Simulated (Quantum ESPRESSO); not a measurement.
# BaO (Fm-3m): a volume series of phonon spectra, part 5 of 9

Aim: how the vibrations of BaO shift with volume, and the expansion that follows.

Quantum ESPRESSO 7.5; DFT LDA, scalar-relativistic, plane waves, GBRV ultrasoft pseudopotentials.

So far. Step 4 (Self-consistent run): On a basis chosen for the relaxed cell the pressure is 0.008 GPa, small enough for phonons. Step 5 (Zone-centre response): The Born charges sum to zero within 0.0015 e; the rest is removed before use. Acoustic frequencies in this log differ from zero by the error of the sum rule, which ph.x does not impose.

The database entry behind the starting cell differs from later determinations by our own check (about 0.7 % short), so it need not match the best structure at ambient conditions.

## (6) A displaced supercell

One atom (for the harmonic constants) or a pair of atoms (for the cubic ones) is moved by a few hundredths of an ångström; the forces on all atoms give a column of force constants. The threshold is tight because the forces are small.

System of this step: BaO. The structure is orthorhombic, space group Imm2 (No. 44). Conventional cell: a = 7.719 Å, b = 10.917 Å, c = 7.719 Å, α = 90.00°, β = 90.00°, γ = 90.00°. Nearest to Ba lie 6 O at 2.73 Å. Ba has 6 O at 2.73 to 2.74 Å nearest. Nearest to Ba lie 6 O at 2.72 to 2.73 Å. Nearest to O lie 6 Ba at 2.72 to 2.74 Å. Nearest to O lie 6 Ba at 2.73 Å. Farther neighbours and most contacts between anions are not listed.

The input, disp-00002.in:

```
&CONTROL
  calculation = 'scf'
  prefix      = 'x'
  outdir      = './tmp'
  pseudo_dir  = './pseudo'
  tprnfor     = .true.
  disk_io     = 'none'
/
&SYSTEM
  ibrav       = 0
  nat         = 16
  ntyp        = 2
  ecutwfc     = 45.0
  ecutrho     = 270.0
  occupations = 'fixed'
  nbnd        = 66
/
&ELECTRONS
  conv_thr         = 1.0d-11
  mixing_beta      = 0.7
  electron_maxstep = 100
/
ATOMIC_SPECIES
 Ba    137.3270  Ba.upf
 O      15.9990  O.upf
CELL_PARAMETERS angstrom
     0.000000000    5.458314114    5.458314114
     5.458314114    0.000000000    5.458314114
     5.458314114    5.458314114    0.000000000
ATOMIC_POSITIONS crystal
 Ba     0.000000000   0.000000000   0.000000000
 Ba     0.500000000   0.000000000   0.000000000
 Ba     0.000000000   0.500000000   0.000000000
 Ba     0.500000000   0.500000000   0.000000000
 Ba     0.000000000   0.000000000   0.500000000
 Ba     0.500000000   0.000000000   0.500000000
 Ba     0.000000000   0.500000000   0.500000000
 Ba     0.500000000   0.500000000   0.500000000
 O      0.252590935   0.250000000   0.250000000
 O      0.750000000   0.250000000   0.250000000
 O      0.250000000   0.750000000   0.250000000
 O      0.750000000   0.750000000   0.250000000
 O      0.250000000   0.250000000   0.750000000
 O      0.750000000   0.250000000   0.750000000
 O      0.250000000   0.750000000   0.750000000
 O      0.750000000   0.750000000   0.750000000
K_POINTS automatic
 3 3 3 0 0 0
```

Command:

```bash
$ OMP_NUM_THREADS=1 mpirun -n 4 pw.x -nk 4 -in disp-00002.in > disp-00002.out
```

The log of the run:

```text
[banner, memory and clock lines left out]
Program PWSCF v.7.5

     Message from routine setup:
     using ibrav=0 with symmetry is DISCOURAGED, use correct ibrav instead

     G-vector sticks info

     bravais-lattice index     =            0
     lattice parameter (alat)  =      14.5872  a.u.
     unit-cell volume          =    2194.8365 (a.u.)^3
     number of atoms/cell      =           16
     number of atomic types    =            2
     number of electrons       =       128.00
     number of Kohn-Sham states=           66
     kinetic-energy cutoff     =      45.0000  Ry
     charge density cutoff     =     270.0000  Ry
     scf convergence threshold =      1.0E-11
     mixing beta               =       0.7000
     number of iterations used =            8  plain     mixing
     Exchange-correlation= SLA  PZ   NOGX NOGC
                           (   1   1   0   0   0   0   0)

     celldm(1)=  14.587215  celldm(2)=   0.000000  celldm(3)=   0.000000
     celldm(4)=   0.000000  celldm(5)=   0.000000  celldm(6)=   0.000000

     crystal axes: (cart. coord. in units of alat)
               a(1) = (   0.000000   0.707107   0.707107 )
               a(2) = (   0.707107   0.000000   0.707107 )
               a(3) = (   0.707107   0.707107   0.000000 )

     reciprocal axes: (cart. coord. in units 2 pi/alat)
               b(1) = ( -0.707107  0.707107  0.707107 )
               b(2) = (  0.707107 -0.707107  0.707107 )
               b(3) = (  0.707107  0.707107 -0.707107 )

     PseudoPot. # 1 for Ba read from file:
     ./pseudo/Ba.upf
     Pseudo is Ultrasoft + core correction, Zval = 10.0
     Using radial grid of  907 points,  7 beta functions with:
                l(1) =   0
                l(2) =   0
                l(3) =   1
                l(4) =   1
                l(5) =   2
                l(6) =   2
                l(7) =   3
     Q(r) pseudized with  6 coefficients,  rinner =    1.700   1.700   1.700
                                                       1.700   1.700   1.700
                                                       1.700

     PseudoPot. # 2 for O  read from file:
     ./pseudo/O.upf
     Pseudo is Ultrasoft + core correction, Zval =  6.0
     Using radial grid of  737 points,  5 beta functions with:
                l(1) =   0
                l(2) =   0
                l(3) =   1
                l(4) =   1
                l(5) =   2
     Q(r) pseudized with  8 coefficients,  rinner =    0.900   0.900   0.900
                                                       0.900   0.900

     atomic species   valence    mass     pseudopotential
     Ba               10.00   137.32700     Ba( 1.00)
     O                 6.00    15.99900     O ( 1.00)

      4 Sym. Ops. (no inversion) found ( 2 have fractional translation)

   Cartesian axes

     site n.     atom                  positions (alat units)
         1        Ba     tau(   1) = (   0.0000000   0.0000000   0.0000000  )
         2        Ba     tau(   2) = (   0.0000000   0.3535534   0.3535534  )
         3        Ba     tau(   3) = (   0.3535534   0.0000000   0.3535534  )
         4        Ba     tau(   4) = (   0.3535534   0.3535534   0.7071068  )
         5        Ba     tau(   5) = (   0.3535534   0.3535534   0.0000000  )
         6        Ba     tau(   6) = (   0.3535534   0.7071068   0.3535534  )
         7        Ba     tau(   7) = (   0.7071068   0.3535534   0.3535534  )
         8        Ba     tau(   8) = (   0.7071068   0.7071068   0.7071068  )
         9        O      tau(   9) = (   0.3535534   0.3553855   0.3553855  )
        10        O      tau(  10) = (   0.3535534   0.7071068   0.7071068  )
        11        O      tau(  11) = (   0.7071068   0.3535534   0.7071068  )
        12        O      tau(  12) = (   0.7071068   0.7071068   1.0606602  )
        13        O      tau(  13) = (   0.7071068   0.7071068   0.3535534  )
        14        O      tau(  14) = (   0.7071068   1.0606602   0.7071068  )
        15        O      tau(  15) = (   1.0606602   0.7071068   0.7071068  )
        16        O      tau(  16) = (   1.0606602   1.0606602   1.0606602  )

     number of k points=     8
                       cart. coord. in units 2pi/alat
        k(    1) = (   0.0000000   0.0000000   0.0000000), wk =   0.0740741
        k(    2) = (   0.2357023   0.2357023  -0.2357023), wk =   0.2962963
        k(    3) = (   0.4714045   0.0000000  -0.0000000), wk =   0.1481481
        k(    4) = (  -0.0000000  -0.4714045   0.4714045), wk =   0.1481481
        k(    5) = (   0.2357023   0.2357023   0.2357023), wk =   0.2962963
        k(    6) = (  -0.0000000   0.4714045   0.0000000), wk =   0.2962963
        k(    7) = (  -0.4714045  -0.0000000  -0.4714045), wk =   0.5925926
        k(    8) = (   0.0000000   0.4714045   0.4714045), wk =   0.1481481

     Dense  grid:   164193 G-vectors     FFT dimensions: (  80,  80,  80)

     Smooth grid:    89625 G-vectors     FFT dimensions: (  64,  64,  64)

     Check: negative core charge=   -0.000002

     Initial potential from superposition of free atoms

     starting charge     127.8983, renormalised to     128.0000

     negative rho (up, down):  7.745E-01 0.000E+00
     Starting wfcs are  136 randomized atomic wfcs

     per-process dynamical memory:   170.7 Mb

     Self-consistent Calculation

     iteration #  1     ecut=    45.00 Ry     beta= 0.70
     Davidson diagonalization with overlap
     ethr =  1.00E-02,  avg # of iterations =  2.0

     negative rho (up, down):  7.380E-01 0.000E+00

     total energy              =    -819.92597815 Ry
     estimated scf accuracy    <       5.62472338 Ry

     iteration #  2     ecut=    45.00 Ry     beta= 0.70
     Davidson diagonalization with overlap
     ethr =  4.39E-03,  avg # of iterations =  6.5

     negative rho (up, down):  7.116E-01 0.000E+00

     total energy              =    -818.42973122 Ry
     estimated scf accuracy    <      26.53801932 Ry

     iteration #  3     ecut=    45.00 Ry     beta= 0.70
     Davidson diagonalization with overlap
     ethr =  4.39E-03,  avg # of iterations =  4.6

     negative rho (up, down):  7.084E-01 0.000E+00

     total energy              =    -822.96559261 Ry
     estimated scf accuracy    <       0.18299407 Ry

     iteration #  4     ecut=    45.00 Ry     beta= 0.70
     Davidson diagonalization with overlap
     ethr =  1.43E-04,  avg # of iterations =  2.0

     negative rho (up, down):  7.097E-01 0.000E+00

     total energy              =    -822.97920478 Ry
     estimated scf accuracy    <       0.01522191 Ry

     iteration #  5     ecut=    45.00 Ry     beta= 0.70
     Davidson diagonalization with overlap
     ethr =  1.19E-05,  avg # of iterations =  4.1

     negative rho (up, down):  7.101E-01 0.000E+00

     total energy              =    -822.98444494 Ry
     estimated scf accuracy    <       0.00259631 Ry

     iteration #  6     ecut=    45.00 Ry     beta= 0.70
     Davidson diagonalization with overlap
     ethr =  2.03E-06,  avg # of iterations =  2.0

     negative rho (up, down):  7.105E-01 0.000E+00

     total energy              =    -822.98430040 Ry
     estimated scf accuracy    <       0.00090732 Ry

     iteration #  7     ecut=    45.00 Ry     beta= 0.70
     Davidson diagonalization with overlap
     ethr =  7.09E-07,  avg # of iterations =  3.2

     negative rho (up, down):  7.103E-01 0.000E+00

     total energy              =    -822.98449012 Ry
     estimated scf accuracy    <       0.00003024 Ry

     iteration #  8     ecut=    45.00 Ry     beta= 0.70
     Davidson diagonalization with overlap
     ethr =  2.36E-08,  avg # of iterations =  4.1

     negative rho (up, down):  7.102E-01 0.000E+00

     total energy              =    -822.98449284 Ry
     estimated scf accuracy    <       0.00002311 Ry

     iteration #  9     ecut=    45.00 Ry     beta= 0.70
     Davidson diagonalization with overlap
     ethr =  1.81E-08,  avg # of iterations =  2.0

     negative rho (up, down):  7.100E-01 0.000E+00

     total energy              =    -822.98448961 Ry
     estimated scf accuracy    <       0.00000773 Ry

     iteration # 10     ecut=    45.00 Ry     beta= 0.70
     Davidson diagonalization with overlap
     ethr =  6.04E-09,  avg # of iterations =  4.0

     negative rho (up, down):  7.101E-01 0.000E+00

     total energy              =    -822.98449271 Ry
     estimated scf accuracy    <       0.00000550 Ry

     iteration # 11     ecut=    45.00 Ry     beta= 0.70
     Davidson diagonalization with overlap
     ethr =  4.30E-09,  avg # of iterations =  2.0

     negative rho (up, down):  7.101E-01 0.000E+00

     total energy              =    -822.98449271 Ry
     estimated scf accuracy    <       0.00000138 Ry

     iteration # 12     ecut=    45.00 Ry     beta= 0.70
     Davidson diagonalization with overlap
     ethr =  1.08E-09,  avg # of iterations =  2.8

     negative rho (up, down):  7.101E-01 0.000E+00

     total energy              =    -822.98449280 Ry
     estimated scf accuracy    <       0.00000019 Ry

     iteration # 13     ecut=    45.00 Ry     beta= 0.70
     Davidson diagonalization with overlap
     ethr =  1.47E-10,  avg # of iterations =  3.9

     negative rho (up, down):  7.101E-01 0.000E+00

     total energy              =    -822.98449286 Ry
     estimated scf accuracy    <       0.00000001 Ry

     iteration # 14     ecut=    45.00 Ry     beta= 0.70
     Davidson diagonalization with overlap
     ethr =  9.06E-12,  avg # of iterations =  2.5

     negative rho (up, down):  7.101E-01 0.000E+00

     total energy              =    -822.98449286 Ry
     estimated scf accuracy    <          6.4E-09 Ry

     iteration # 15     ecut=    45.00 Ry     beta= 0.70
     Davidson diagonalization with overlap
     ethr =  5.01E-12,  avg # of iterations =  2.0

     negative rho (up, down):  7.101E-01 0.000E+00

     total energy              =    -822.98449286 Ry
     estimated scf accuracy    <          8.9E-10 Ry

     iteration # 16     ecut=    45.00 Ry     beta= 0.70
     Davidson diagonalization with overlap
     ethr =  6.97E-13,  avg # of iterations =  4.0

     negative rho (up, down):  7.101E-01 0.000E+00

     End of self-consistent calculation

          k = 0.0000 0.0000 0.0000 ( 11191 PWs)   bands (ev):

   -16.8403 -16.5257 -16.5237 -16.5227 -16.5225 -16.4390 -16.4374 -16.4357
    -6.7944  -6.7940  -6.7940  -6.7940  -6.1235  -6.1232  -6.1231  -5.8906
    -2.9458  -2.9458  -2.9458  -1.8915  -1.8911  -1.8911  -1.8910  -1.8910
    -1.8909  -1.4030  -1.4030  -1.4027  -1.4022  -1.3320  -1.3318  -1.3316
    -1.3313  -1.3313  -1.3311  -1.3310  -1.3309  -1.1989  -1.1987  -1.1987
     6.6667   6.6668   6.6668   6.6669   7.1973   7.1974   7.1974   7.1974
     7.1974   7.1975   7.1975   7.1976   8.3583   8.3583   8.3584   8.6368
     8.6368   8.6370   8.6370   8.6370   8.6371   8.9182   8.9182   8.9183
    10.6510  10.6512

          k = 0.2357 0.2357-0.2357 ( 11189 PWs)   bands (ev):

   -16.7647 -16.6066 -16.5052 -16.5047 -16.5022 -16.4605 -16.4573 -16.4564
    -6.6433  -6.6430  -6.6429  -6.5681  -6.3112  -6.3107  -6.3105  -6.1165
    -2.5851  -2.5823  -2.5796  -1.8041  -1.8007  -1.7984  -1.7766  -1.7738
    -1.7719  -1.7626  -1.7616  -1.7593  -1.5231  -1.5211  -1.5193  -1.4839
    -1.4839  -1.4833  -1.3574  -1.2996  -1.2995  -1.2561  -1.2335  -1.2335
     7.0019   7.2194   7.2215   7.2237   7.4479   7.4479   7.5611   7.5614
     7.5615   7.6099   7.6114   7.6130   7.8083   8.0207   8.0208   8.1554
     8.1580   8.1605   8.2797   8.2798   8.2798   8.4949   8.4961   8.4973
    11.4610  11.4641

          k = 0.4714 0.0000-0.0000 ( 11206 PWs)   bands (ev):

[...]
11.1121  11.9740

          k =-0.0000-0.4714 0.4714 ( 11192 PWs)   bands (ev):

[...]
12.2591  12.2592

          k = 0.2357 0.2357 0.2357 ( 11189 PWs)   bands (ev):

[...]
11.4623  11.4652

          k =-0.0000 0.4714 0.0000 ( 11206 PWs)   bands (ev):

[...]
11.1121  11.9740

          k =-0.4714-0.0000-0.4714 ( 11192 PWs)   bands (ev):

[...]
12.2579  12.2602

          k = 0.0000 0.4714 0.4714 ( 11192 PWs)   bands (ev):

   -16.6639 -16.6112 -16.6094 -16.5127 -16.5080 -16.4551 -16.4541 -16.4501
    -6.4887  -6.4866  -6.4838  -6.4585  -6.4584  -6.3919  -6.3919  -6.3532
    -2.4894  -2.2102  -2.2099  -2.1896  -2.1885  -2.0009  -2.0008  -1.9404
    -1.9397  -1.6177  -1.6005  -1.5798  -1.5186  -1.5176  -1.5045  -1.5033
    -1.4661  -1.4655  -1.3517  -1.3513  -1.2804  -1.2800  -1.2539  -1.2106
     7.2307   7.2535   7.2536   7.2676   7.2676   7.4637   7.4637   7.4652
     7.4923   7.7074   7.7461   7.7461   7.9500   7.9500   8.0761   8.0764
     8.2649   8.2651   8.2807   8.2807   8.3317   8.4697   8.4699   8.6366
    12.2590  12.2593

     highest occupied, lowest unoccupied level (ev):     8.9183   10.6510

!    total energy              =    -822.98449286 Ry
     estimated scf accuracy    <          8.2E-12 Ry

     The total energy is the sum of the following terms:
     one-electron contribution =     -70.34739387 Ry
     hartree contribution      =     113.03842198 Ry
     xc contribution           =    -280.64232195 Ry
     ewald contribution        =    -585.03319902 Ry

     convergence has been achieved in  16 iterations

     negative rho (up, down):  7.101E-01 0.000E+00

     Forces acting on atoms (cartesian axes, Ry/au):

     atom    1 type  1   force =     0.00000207   -0.00009862   -0.00009862
     atom    2 type  1   force =    -0.00000004    0.00007007    0.00007007
     atom    3 type  1   force =    -0.00000000    0.00009151    0.00007066
     atom    4 type  1   force =    -0.00000000    0.00006915    0.00014601
     atom    5 type  1   force =     0.00000000    0.00007066    0.00009151
     atom    6 type  1   force =     0.00000000    0.00014601    0.00006915
     atom    7 type  1   force =     0.00000004    0.00007007    0.00007007
     atom    8 type  1   force =    -0.00000207   -0.00009862   -0.00009862
     atom    9 type  2   force =     0.00000000   -0.00166911   -0.00166911
     atom   10 type  2   force =    -0.00000000    0.00061177    0.00061177
     atom   11 type  2   force =     0.00054126   -0.00002636    0.00007048
     atom   12 type  2   force =    -0.00054126    0.00007048   -0.00002636
     atom   13 type  2   force =     0.00054126    0.00007048   -0.00002636
     atom   14 type  2   force =    -0.00054126   -0.00002636    0.00007048
     atom   15 type  2   force =     0.00000000   -0.00047079   -0.00047079
     atom   16 type  2   force =    -0.00000000    0.00111964    0.00111964

     Total force =     0.003256     Total SCF correction =     0.000003
     Message from routine punch:
     Nothing written, as per user request (disk_io='none')
```

Wall time 81 s (4 MPI ranks of Arm Neoverse V1, shared host); 5.4 min of CPU time.

At this level the gap is 1.73 eV on the k-mesh of the self-consistent run, which can miss the band edges.

## (7) A displaced supercell

One atom (for the harmonic constants) or a pair of atoms (for the cubic ones) is moved by a few hundredths of an ångström; the forces on all atoms give a column of force constants. The threshold is tight because the forces are small.

disp-00001.in, as its differences from disp-00002.in of step 6:

```diff
@@ -30,3 +30,3 @@
 ATOMIC_POSITIONS crystal
- Ba     0.000000000   0.000000000   0.000000000
+ Ba     0.002590935   0.000000000   0.000000000
  Ba     0.500000000   0.000000000   0.000000000
@@ -38,3 +38,3 @@
  Ba     0.500000000   0.500000000   0.500000000
- O      0.252590935   0.250000000   0.250000000
+ O      0.250000000   0.250000000   0.250000000
  O      0.750000000   0.250000000   0.250000000
```

Command:

```bash
$ OMP_NUM_THREADS=1 mpirun -n 4 pw.x -nk 4 -in disp-00001.in > disp-00001.out
```

The log of the run:

```text
[banner, memory and clock lines left out]
Program PWSCF v.7.5

     Message from routine setup:
     using ibrav=0 with symmetry is DISCOURAGED, use correct ibrav instead

     G-vector sticks info

     bravais-lattice index     =            0
     lattice parameter (alat)  =      14.5872  a.u.
     unit-cell volume          =    2194.8365 (a.u.)^3
     number of atoms/cell      =           16
     number of atomic types    =            2
     number of electrons       =       128.00
[...]
atom    1 type  1   force =    -0.00000000   -0.00288695   -0.00288695
     atom    2 type  1   force =     0.00000000    0.00168561    0.00168561
     atom    3 type  1   force =     0.00104392   -0.00017910    0.00064149
[...]
atom   15 type  2   force =    -0.00000218    0.00006994    0.00006994
     atom   16 type  2   force =     0.00000497   -0.00009877   -0.00009877

     Total force =     0.005404     Total SCF correction =     0.000001
     Message from routine punch:
     Nothing written, as per user request (disk_io='none')
[key lines of the parts left out:]
!    total energy              =    -822.98446050 Ry
convergence has been achieved in  16 iterations
```

Run time: 82 s. Hardware: 4 MPI ranks; 5.5 min of CPU time.

[end of part 5 of 9]

[Logs are printed without paths, hosts, clocks, repeated set-up lines and the standing remarks that a program may print on its own settings, such as how far it seeks lower states.]

[Hosts, paths, dates, database ids (printed as entryN), source tags and the programs' standing remarks are cut or masked in the printed files.]

[A step with changed settings may run another functional than the one named; its input shows which.]

[Of the runs on displaced cells, only some may be shown.]
